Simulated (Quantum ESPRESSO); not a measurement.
# AlAs: band edges against volume

How do the gap and the masses of AlAs follow its volume? The cell was relaxed beforehand at this level; its volume lies 1.0 % over that of the starting entry.

Calculated with Quantum ESPRESSO 7.5; DFT PBEsol, scalar-relativistic, plane waves, GBRV ultrasoft pseudopotentials.

### Step 1. The starting structure

Symmetry: F-43m, No. 216, cubic system. Conventional cell: a = 5.680 Å, b = 5.680 Å, c = 5.680 Å, α = 90.00°, β = 90.00°, γ = 90.00°. Al has 4 As at 2.46 Å nearest. As has 4 Al at 2.46 Å nearest. Farther neighbours are not listed.

As a file:

```cif
data_structure
_symmetry_space_group_name_H-M 'P 1'
_symmetry_Int_Tables_number 1
_cell_length_a 4.0163
_cell_length_b 4.0163
_cell_length_c 4.0163
_cell_angle_alpha 60.000
_cell_angle_beta 60.000
_cell_angle_gamma 60.000
_cell_volume 45.81
loop_
_atom_site_label
_atom_site_type_symbol
_atom_site_fract_x
_atom_site_fract_y
_atom_site_fract_z
_atom_site_occupancy
Al1 Al 0.00000 0.00000 0.00000 1
As2 As 0.75000 0.75000 0.75000 1
```

### Step 2. Ground state

The ground state of the cell from which the strained cells are made.

scf.in reads:

```
&control
   calculation = 'scf'
   prefix = 'x'
   outdir = './tmp'
   pseudo_dir = './pseudo'
   tprnfor = .true.
   tstress = .true.
/
&system
   ibrav = 0
   nat = 2
   ntyp = 2
   ecutwfc = 40.0
   ecutrho = 240.0
   occupations = 'fixed'
   nbnd = 6
/
&electrons
   conv_thr = 1.0d-12
   mixing_beta = 0.7
   electron_maxstep = 100
/
ATOMIC_SPECIES
 Al     26.9815  Al.upf
 As     74.9216  As.upf
CELL_PARAMETERS angstrom
     0.000000000    2.839927579    2.839927579
     2.839927579    0.000000000    2.839927579
     2.839927579    2.839927579    0.000000000
ATOMIC_POSITIONS crystal
 Al     0.000000000   0.000000000   0.000000000
 As     0.750000000   0.750000000   0.750000000
K_POINTS automatic
 6 6 6 0 0 0
```

Started as:

```console
OMP_NUM_THREADS=1 mpirun -n 3 pw.x -nk 3 -in scf.in > scf.out
```

The log of the run:

```text
Program PWSCF v.7.5

     This program is part of the open-source Quantum ESPRESSO suite
     for quantum simulation of materials; please cite
         "P. Giannozzi et al., J. Phys.:Condens. Matter 21 395502 (2009);
         "P. Giannozzi et al., J. Phys.:Condens. Matter 29 465901 (2017);
         "P. Giannozzi et al., J. Chem. Phys. 152 154105 (2020);
     in publications or presentations arising from this work. More details at

     Message from routine setup:
[...]
Total force =     0.000000     Total SCF correction =     0.000000

     Computing stress (Cartesian axis) and pressure

          total   stress  (Ry/bohr**3)                   (kbar)     P=        0.02
[...]
-0.00000000   0.00000016   0.00000000           -0.00        0.02        0.00
  -0.00000000   0.00000000   0.00000016           -0.00        0.00        0.02

     Writing all to output data dir ./tmp/x.save/ :
     XML data file, charge density, pseudopotentials, collected wavefunctions

   JOB DONE.
[key lines of the parts left out:]
!    total energy              =     -46.70954983 Ry
convergence has been achieved in  11 iterations
```

Wall time 5 s (3 MPI ranks of Intel Xeon at 2.80GHz (Skylake/Cascade Lake), shared host); peak memory 0.08 GiB; 14 s of CPU time.

This step gave:

* free energy: -635.5158 eV
* energy per atom: -317.7579 eV
* volume per atom: 22.90 Å³
* pressure: 0.002 GPa
* gap on the ground-state mesh: 1.329 eV

At this level the gap is 1.33 eV on the k-mesh of the self-consistent run, which can miss the band edges.

### Step 3. Cell, V/V0 = 1

The unstrained member of the series.

Edit scf.in of step 2 so:

```diff
@@ -14,7 +14,8 @@
    ecutrho = 240.0
-   occupations = 'fixed'
-   nbnd = 6
+   occupations = 'smearing'
+   smearing = 'gaussian'
+   degauss = 0.001
 /
 &electrons
-   conv_thr = 1.0d-12
+   conv_thr = 1.0d-10
    mixing_beta = 0.7
```

The log of the run:

```text
[banner, memory and clock lines left out]
Program PWSCF v.7.5

     Message from routine setup:
     using ibrav=0 with symmetry is DISCOURAGED, use correct ibrav instead

     G-vector sticks info

     bravais-lattice index     =            0
     lattice parameter (alat)  =       7.5896  a.u.
     unit-cell volume          =     309.1352 (a.u.)^3
     number of atoms/cell      =            2
     number of atomic types    =            2
[...]
Total force =     0.000000     Total SCF correction =     0.000000

     Computing stress (Cartesian axis) and pressure

          total   stress  (Ry/bohr**3)                   (kbar)     P=        0.02
   0.00000015   0.00000000   0.00000000            0.02        0.00        0.00
   0.00000000   0.00000015   0.00000000            0.00        0.02        0.00
   0.00000000   0.00000000   0.00000015            0.00        0.00        0.02

     XML data file, charge density, pseudopotentials, collected wavefunctions
[key lines of the parts left out:]
!    total energy              =     -46.70954983 Ry
the Fermi energy is     5.2610 ev
convergence has been achieved in   8 iterations
```

Elapsed: 4.3 s, on 3 MPI ranks; peak memory 0.08 GiB; 12 s of CPU time.

The pressure is 0.00 GPa.

The run ends at a pressure of 0.00 GPa.

### Step 4. Band edges, V/V0 = 1

The curvature is taken from levels at small steps around each extremum, in 13 directions and at two step lengths.

bands.in reads:

```
&control
  verbosity = 'high'
   calculation = 'bands'
   prefix = 'x'
   outdir = './tmp'
   pseudo_dir = './pseudo'
/
&system
  nbnd = 12
   ibrav = 0
   nat = 2
   ntyp = 2
   ecutwfc = 40.0
   ecutrho = 240.0
   occupations = 'smearing'
   smearing = 'gaussian'
   degauss = 0.001
/
&electrons
  diago_full_acc = .true.
  diago_thr_init = 1.0d-9
   conv_thr = 1.0d-10
   mixing_beta = 0.7
   electron_maxstep = 100
/
ATOMIC_SPECIES
 Al     26.9815  Al.upf
 As     74.9216  As.upf
CELL_PARAMETERS angstrom
     0.000000000    2.839927579    2.839927579
     2.839927579    0.000000000    2.839927579
     2.839927579    2.839927579    0.000000000
ATOMIC_POSITIONS crystal
 Al     0.000000000   0.000000000   0.000000000
 As     0.750000000   0.750000000   0.750000000
K_POINTS crystal
 212
   0.000000000 -0.500000000 -0.500000000 1
   0.000000000 -0.481920460 -0.481920460 1
   0.018079540 -0.500000000 -0.481920460 1
   0.018079540 -0.481920460 -0.500000000 1
   0.012784166 -0.487215834 -0.474431669 1
  -0.012784166 -0.487215834 -0.500000000 1
   0.012784166 -0.474431669 -0.487215834 1
  -0.012784166 -0.500000000 -0.487215834 1
      [... 204 more points cut here ...]
```

Started as:

```console
OMP_NUM_THREADS=1 mpirun -n 3 pw.x -nk 3 -in bands.in > bands.out
```

The log of the run:

```text
[banner, memory and clock lines left out]
Program PWSCF v.7.5

     Atomic positions and unit cell read from directory:
     ./tmp/x.save/

     Message from routine setup:
     using ibrav=0 with symmetry is DISCOURAGED, use correct ibrav instead

     G-vector sticks info

     bravais-lattice index     =            0
     lattice parameter (alat)  =       7.5896  a.u.
     unit-cell volume          =     309.1352 (a.u.)^3
     number of atoms/cell      =            2
     number of atomic types    =            2
     number of electrons       =         8.00
[...]
16.1381  17.3016  17.3016  17.6674

          k =-0.7071 0.0256-0.0000 (  1312 PWs)   bands (ev):

    -5.2083  -0.7315   2.5008   2.5041   6.0511   6.9216  14.8183  14.8825
    16.0974  17.1959  17.2028  17.9470

          k =-0.7071 0.0000 0.0256 (  1312 PWs)   bands (ev):

    -5.2083  -0.7315   2.5008   2.5041   6.0511   6.9216  14.8183  14.8825
    16.0974  17.1959  17.2028  17.9466

     [... levels at further points cut ...]
          k = 0.0111-0.0111-0.0111 (  1363 PWs)   bands (ev):

    -7.1575   4.6570   4.6934   4.6934   6.5942   8.9221   8.9258   8.9258
    13.3359  13.6800  13.6800  15.9990

     XML data file, pseudopotentials, collected wavefunctions
```

The job ended after 24 s (3 MPI ranks; peak memory 0.08 GiB).

Principal masses from central differences at 0.008 and 0.03 1/Å; none where several bands meet, where no mass tensor could be fitted or where the gap at the point is too small for a parabola; 0.04 and 0.08 1/Å away from Γ, extrapolated to zero step, since the plane-wave count jumps with k. Band extrema:

```tsv
band	point	k1	k2	k3	valleys in the zone	degeneracy	E - E_VBM (eV)	direct gap there (eV)	m1 (m_e)	m2 (m_e)	m3 (m_e)	DOS mass of one valley (m_e)	conductivity mass (m_e)	non-parabolicity (1/eV)
conduction	X	0	0.5	0.5	3	1	1.329	3.509	0.233	0.233	0.839	0.357	0.307	-
conduction	Γ	0	0	0	1	1	1.866	1.866	0.105	0.105	0.105	0.105	0.105	0.67
conduction	L	0	0	-0.5	4	1	2.015	2.843	0.139	0.139	1.66	0.317	0.2	-
valence	Γ	0	0	0	1	3	0	1.866	-	-	-	-	-	-
```

The gap is 1.329 eV. Spin–orbit coupling, left out, would remix the top valence bands.

### Step 5. Cell, V/V0 = 0.98

The volume is imposed; shape and ions relax where symmetry leaves them free.

The cell differs from the one that the last finished run ended in (a 4.016 → 3.989 Å, b 4.016 → 3.989 Å, c 4.016 → 3.989 Å).

Edit scf.in of step 3 so:

```diff
@@ -27,5 +27,5 @@
 CELL_PARAMETERS angstrom
-     0.000000000    2.839927579    2.839927579
-     2.839927579    0.000000000    2.839927579
-     2.839927579    2.839927579    0.000000000
+     0.000000000    2.820867088    2.820867088
+     2.820867088    0.000000000    2.820867088
+     2.820867088    2.820867088    0.000000000
 ATOMIC_POSITIONS crystal
```

Started as:

```console
OMP_NUM_THREADS=1 mpirun -n 3 pw.x -nk 3 -in scf.in > scf.out
```

The log of the run:

```text
[banner, memory and clock lines left out]
Program PWSCF v.7.5

     Message from routine setup:
     using ibrav=0 with symmetry is DISCOURAGED, use correct ibrav instead

     G-vector sticks info

     bravais-lattice index     =            0
     lattice parameter (alat)  =       7.5387  a.u.
     unit-cell volume          =     302.9524 (a.u.)^3
     number of atoms/cell      =            2
     number of atomic types    =            2
[...]
Total force =     0.000000     Total SCF correction =     0.000000

     Computing stress (Cartesian axis) and pressure

          total   stress  (Ry/bohr**3)                   (kbar)     P=       15.32
   0.00010413  -0.00000000  -0.00000000           15.32       -0.00       -0.00
  -0.00000000   0.00010413  -0.00000000           -0.00       15.32       -0.00
  -0.00000000  -0.00000000   0.00010413           -0.00       -0.00       15.32

     XML data file, charge density, pseudopotentials, collected wavefunctions
[key lines of the parts left out:]
!    total energy              =     -46.70922509 Ry
the Fermi energy is     5.4904 ev
convergence has been achieved in   8 iterations
```

The job ended after 4.4 s (3 MPI ranks; peak memory 0.17 GiB).

The pressure is 1.53 GPa.

The run ends at a pressure of 1.53 GPa.

### Step 6. Band edges, V/V0 = 0.98

bands.in reads:

```
&control
  verbosity = 'high'
   calculation = 'bands'
   prefix = 'x'
   outdir = './tmp'
   pseudo_dir = './pseudo'
/
&system
  nbnd = 12
   ibrav = 0
   nat = 2
   ntyp = 2
   ecutwfc = 40.0
   ecutrho = 240.0
   occupations = 'smearing'
   smearing = 'gaussian'
   degauss = 0.001
/
&electrons
  diago_full_acc = .true.
  diago_thr_init = 1.0d-9
   conv_thr = 1.0d-10
   mixing_beta = 0.7
   electron_maxstep = 100
/
ATOMIC_SPECIES
 Al     26.9815  Al.upf
 As     74.9216  As.upf
CELL_PARAMETERS angstrom
     0.000000000    2.820867088    2.820867088
     2.820867088    0.000000000    2.820867088
     2.820867088    2.820867088    0.000000000
ATOMIC_POSITIONS crystal
 Al     0.000000000   0.000000000   0.000000000
 As     0.750000000   0.750000000   0.750000000
K_POINTS crystal
 159
   0.000000000  0.500000000  0.500000000 1
   0.000000000  0.517958198  0.517958198 1
   0.017958198  0.500000000  0.517958198 1
   0.017958198  0.517958198  0.500000000 1
   0.012698363  0.512698363  0.525396727 1
  -0.012698363  0.512698363  0.500000000 1
   0.012698363  0.525396727  0.512698363 1
  -0.012698363  0.500000000  0.512698363 1
      [... 151 more points cut here ...]
```

Started as:

```console
OMP_NUM_THREADS=1 mpirun -n 3 pw.x -nk 3 -in bands.in > bands.out
```

The log of the run:

```text
[banner, memory and clock lines left out]
Program PWSCF v.7.5

     Atomic positions and unit cell read from directory:
     ./tmp/x.save/

     Message from routine setup:
     using ibrav=0 with symmetry is DISCOURAGED, use correct ibrav instead

     G-vector sticks info

     bravais-lattice index     =            0
     lattice parameter (alat)  =       7.5387  a.u.
     unit-cell volume          =     302.9524 (a.u.)^3
     number of atoms/cell      =            2
     number of atomic types    =            2
     number of electrons       =         8.00
[...]
16.5495  17.6127  17.6127  17.9514

          k = 0.7071 0.0254 0.0000 (  1298 PWs)   bands (ev):

    -5.0649  -0.6122   2.6456   2.6488   6.2073   7.1133  15.1650  15.2318
    16.4940  17.5139  17.5152  18.2406

          k = 0.7071 0.0000 0.0254 (  1298 PWs)   bands (ev):

    -5.0649  -0.6122   2.6456   2.6488   6.2073   7.1133  15.1650  15.2318
    16.4940  17.5139  17.5152  18.2406

     [... levels at further points cut ...]
          k = 0.0110-0.0110-0.0110 (  1273 PWs)   bands (ev):

    -7.0811   4.8499   4.8847   4.8847   6.9406   9.1469   9.1504   9.1504
    13.6387  13.9119  13.9119  16.2626

     XML data file, pseudopotentials, collected wavefunctions
```

The job ended after 16 s (3 MPI ranks; peak memory 0.17 GiB; 48 s of CPU time).

Principal masses from central differences at 0.008 and 0.03 1/Å; none where several bands meet, where no mass tensor could be fitted or where the gap at the point is too small for a parabola; 0.04 and 0.08 1/Å away from Γ, extrapolated to zero step, since the plane-wave count jumps with k. Band extrema:

```tsv
band	point	k1	k2	k3	valleys in the zone	degeneracy	E - E_VBM (eV)	direct gap there (eV)	m1 (m_e)	m2 (m_e)	m3 (m_e)	DOS mass of one valley (m_e)	conductivity mass (m_e)	non-parabolicity (1/eV)
conduction	X	0	0.5	0.5	3	1	1.293	3.52	0.23	0.23	0.818	0.351	0.303	-
conduction	Γ	0	0	0	1	1	2.023	2.023	0.111	0.111	0.111	0.111	0.111	0.64
valence	Γ	0	0	0	1	3	0	2.023	-	-	-	-	-	-
```

The gap is 1.293 eV, -35 meV against the first member of the series.

### Step 7. Cell, V/V0 = 1.02

The cell differs from the one that the last finished run ended in (a 3.989 → 4.043 Å, b 3.989 → 4.043 Å, c 3.989 → 4.043 Å).

Edit scf.in of step 5 so:

```diff
@@ -27,5 +27,5 @@
 CELL_PARAMETERS angstrom
-     0.000000000    2.820867088    2.820867088
-     2.820867088    0.000000000    2.820867088
-     2.820867088    2.820867088    0.000000000
+     0.000000000    2.858735595    2.858735595
+     2.858735595    0.000000000    2.858735595
+     2.858735595    2.858735595    0.000000000
 ATOMIC_POSITIONS crystal
```

Started as:

```console
OMP_NUM_THREADS=1 mpirun -n 3 pw.x -nk 3 -in scf.in > scf.out
```

The log of the run:

```text
[banner, memory and clock lines left out]
Program PWSCF v.7.5

     Message from routine setup:
     using ibrav=0 with symmetry is DISCOURAGED, use correct ibrav instead

     G-vector sticks info

     bravais-lattice index     =            0
     lattice parameter (alat)  =       7.6399  a.u.
     unit-cell volume          =     315.3179 (a.u.)^3
     number of atoms/cell      =            2
     number of atomic types    =            2
[...]
Total force =     0.000000     Total SCF correction =     0.000000

     Computing stress (Cartesian axis) and pressure

          total   stress  (Ry/bohr**3)                   (kbar)     P=      -13.75
  -0.00009344   0.00000000   0.00000000          -13.75        0.00        0.00
   0.00000000  -0.00009344   0.00000000            0.00      -13.75        0.00
   0.00000000   0.00000000  -0.00009344            0.00        0.00      -13.75

     XML data file, charge density, pseudopotentials, collected wavefunctions
[key lines of the parts left out:]
!    total energy              =     -46.70926387 Ry
the Fermi energy is     5.0388 ev
convergence has been achieved in   8 iterations
```

Run time: 3.7 s. Hardware: 3 MPI ranks; peak memory 0.17 GiB; 10 s of CPU time.

The pressure is -1.38 GPa.

The run ends at a pressure of -1.38 GPa.

### Step 8. Band edges, V/V0 = 1.02

bands.in reads:

```
&control
  verbosity = 'high'
   calculation = 'bands'
   prefix = 'x'
   outdir = './tmp'
   pseudo_dir = './pseudo'
/
&system
  nbnd = 12
   ibrav = 0
   nat = 2
   ntyp = 2
   ecutwfc = 40.0
   ecutrho = 240.0
   occupations = 'smearing'
   smearing = 'gaussian'
   degauss = 0.001
/
&electrons
  diago_full_acc = .true.
  diago_thr_init = 1.0d-9
   conv_thr = 1.0d-10
   mixing_beta = 0.7
   electron_maxstep = 100
/
ATOMIC_SPECIES
 Al     26.9815  Al.upf
 As     74.9216  As.upf
CELL_PARAMETERS angstrom
     0.000000000    2.858735595    2.858735595
     2.858735595    0.000000000    2.858735595
     2.858735595    2.858735595    0.000000000
ATOMIC_POSITIONS crystal
 Al     0.000000000   0.000000000   0.000000000
 As     0.750000000   0.750000000   0.750000000
K_POINTS crystal
 159
   0.000000000  0.500000000  0.500000000 1
   0.000000000  0.518199276  0.518199276 1
   0.018199276  0.500000000  0.518199276 1
   0.018199276  0.518199276  0.500000000 1
   0.012868831  0.512868831  0.525737663 1
  -0.012868831  0.512868831  0.500000000 1
   0.012868831  0.525737663  0.512868831 1
  -0.012868831  0.500000000  0.512868831 1
      [... 151 more points cut here ...]
```

Started as:

```console
OMP_NUM_THREADS=1 mpirun -n 3 pw.x -nk 3 -in bands.in > bands.out
```

The log of the run:

```text
[banner, memory and clock lines left out]
Program PWSCF v.7.5

     Atomic positions and unit cell read from directory:
     ./tmp/x.save/

     Message from routine setup:
     using ibrav=0 with symmetry is DISCOURAGED, use correct ibrav instead

     G-vector sticks info

     bravais-lattice index     =            0
     lattice parameter (alat)  =       7.6399  a.u.
     unit-cell volume          =     315.3179 (a.u.)^3
     number of atoms/cell      =            2
     number of atomic types    =            2
     number of electrons       =         8.00
[...]
15.7429  17.0029  17.0029  17.3930

          k = 0.7071 0.0257-0.0000 (  1358 PWs)   bands (ev):

    -5.3467  -0.8465   2.3618   2.3652   5.9002   6.7363  14.4825  14.5442
    15.7147  16.8882  16.9035  17.5483

          k = 0.7071-0.0000 0.0257 (  1358 PWs)   bands (ev):

    -5.3467  -0.8465   2.3618   2.3652   5.9002   6.7363  14.4825  14.5442
    15.7147  16.8882  16.9035  17.5483

     [... levels at further points cut ...]
          k = 0.0111-0.0111-0.0111 (  1363 PWs)   bands (ev):

    -7.2315   4.4714   4.5095   4.5095   6.2605   8.7056   8.7093   8.7093
    13.0448  13.4562  13.4562  15.7447

     XML data file, pseudopotentials, collected wavefunctions
```

Elapsed: 16 s, on 3 MPI ranks; peak memory 0.17 GiB.

Principal masses from central differences at 0.008 and 0.03 1/Å; none where several bands meet, where no mass tensor could be fitted or where the gap at the point is too small for a parabola; 0.04 and 0.08 1/Å away from Γ, extrapolated to zero step, since the plane-wave count jumps with k. Band extrema:

```tsv
band	point	k1	k2	k3	valleys in the zone	degeneracy	E - E_VBM (eV)	direct gap there (eV)	m1 (m_e)	m2 (m_e)	m3 (m_e)	DOS mass of one valley (m_e)	conductivity mass (m_e)	non-parabolicity (1/eV)
conduction	X	0	0.5	0.5	3	1	1.362	3.498	0.236	0.236	0.86	0.363	0.311	-
conduction	Γ	0	0	0	1	1	1.714	1.714	0.0991	0.0991	0.0991	0.0991	0.0991	0.7
valence	Γ	0	0	0	1	3	0	1.714	-	-	-	-	-	-
```

The gap is 1.362 eV, +33 meV against the first member of the series.

### Step 9. Cell, V/V0 = 0.96

The cell differs from the one that the last finished run ended in (a 4.043 → 3.962 Å, b 4.043 → 3.962 Å, c 4.043 → 3.962 Å).

Edit scf.in of step 7 so:

```diff
@@ -27,5 +27,5 @@
 CELL_PARAMETERS angstrom
-     0.000000000    2.858735595    2.858735595
-     2.858735595    0.000000000    2.858735595
-     2.858735595    2.858735595    0.000000000
+     0.000000000    2.801545474    2.801545474
+     2.801545474    0.000000000    2.801545474
+     2.801545474    2.801545474    0.000000000
 ATOMIC_POSITIONS crystal
```

Started as:

```console
OMP_NUM_THREADS=1 mpirun -n 3 pw.x -nk 3 -in scf.in > scf.out
```

The log of the run:

```text
[banner, memory and clock lines left out]
Program PWSCF v.7.5

     Message from routine setup:
     using ibrav=0 with symmetry is DISCOURAGED, use correct ibrav instead

     G-vector sticks info

     bravais-lattice index     =            0
     lattice parameter (alat)  =       7.4871  a.u.
     unit-cell volume          =     296.7697 (a.u.)^3
     number of atoms/cell      =            2
     number of atomic types    =            2
[...]
Total force =     0.000000     Total SCF correction =     0.000000

     Computing stress (Cartesian axis) and pressure

          total   stress  (Ry/bohr**3)                   (kbar)     P=       32.31
   0.00021967  -0.00000000  -0.00000000           32.31       -0.00       -0.00
  -0.00000000   0.00021967  -0.00000000           -0.00       32.31       -0.00
  -0.00000000  -0.00000000   0.00021967           -0.00       -0.00       32.31

     XML data file, charge density, pseudopotentials, collected wavefunctions
[key lines of the parts left out:]
!    total energy              =     -46.70822110 Ry
the Fermi energy is     5.7273 ev
convergence has been achieved in   8 iterations
```

Wall time 3.6 s (3 MPI ranks); peak memory 0.18 GiB; 10 s of CPU time.

The pressure is 3.23 GPa.

The run ends at a pressure of 3.23 GPa.

(Continued in part 2 of 3.)

[Launcher and loader lines and one remark on files are left out of these logs.]

[Logs are printed without paths, hosts, clocks, repeated set-up lines and the standing remarks that a program may print on its own settings, such as how far it seeks lower states.]

[Hosts, paths, dates, database ids (printed as entryN), source tags and the programs' standing remarks are cut or masked in the printed files.]
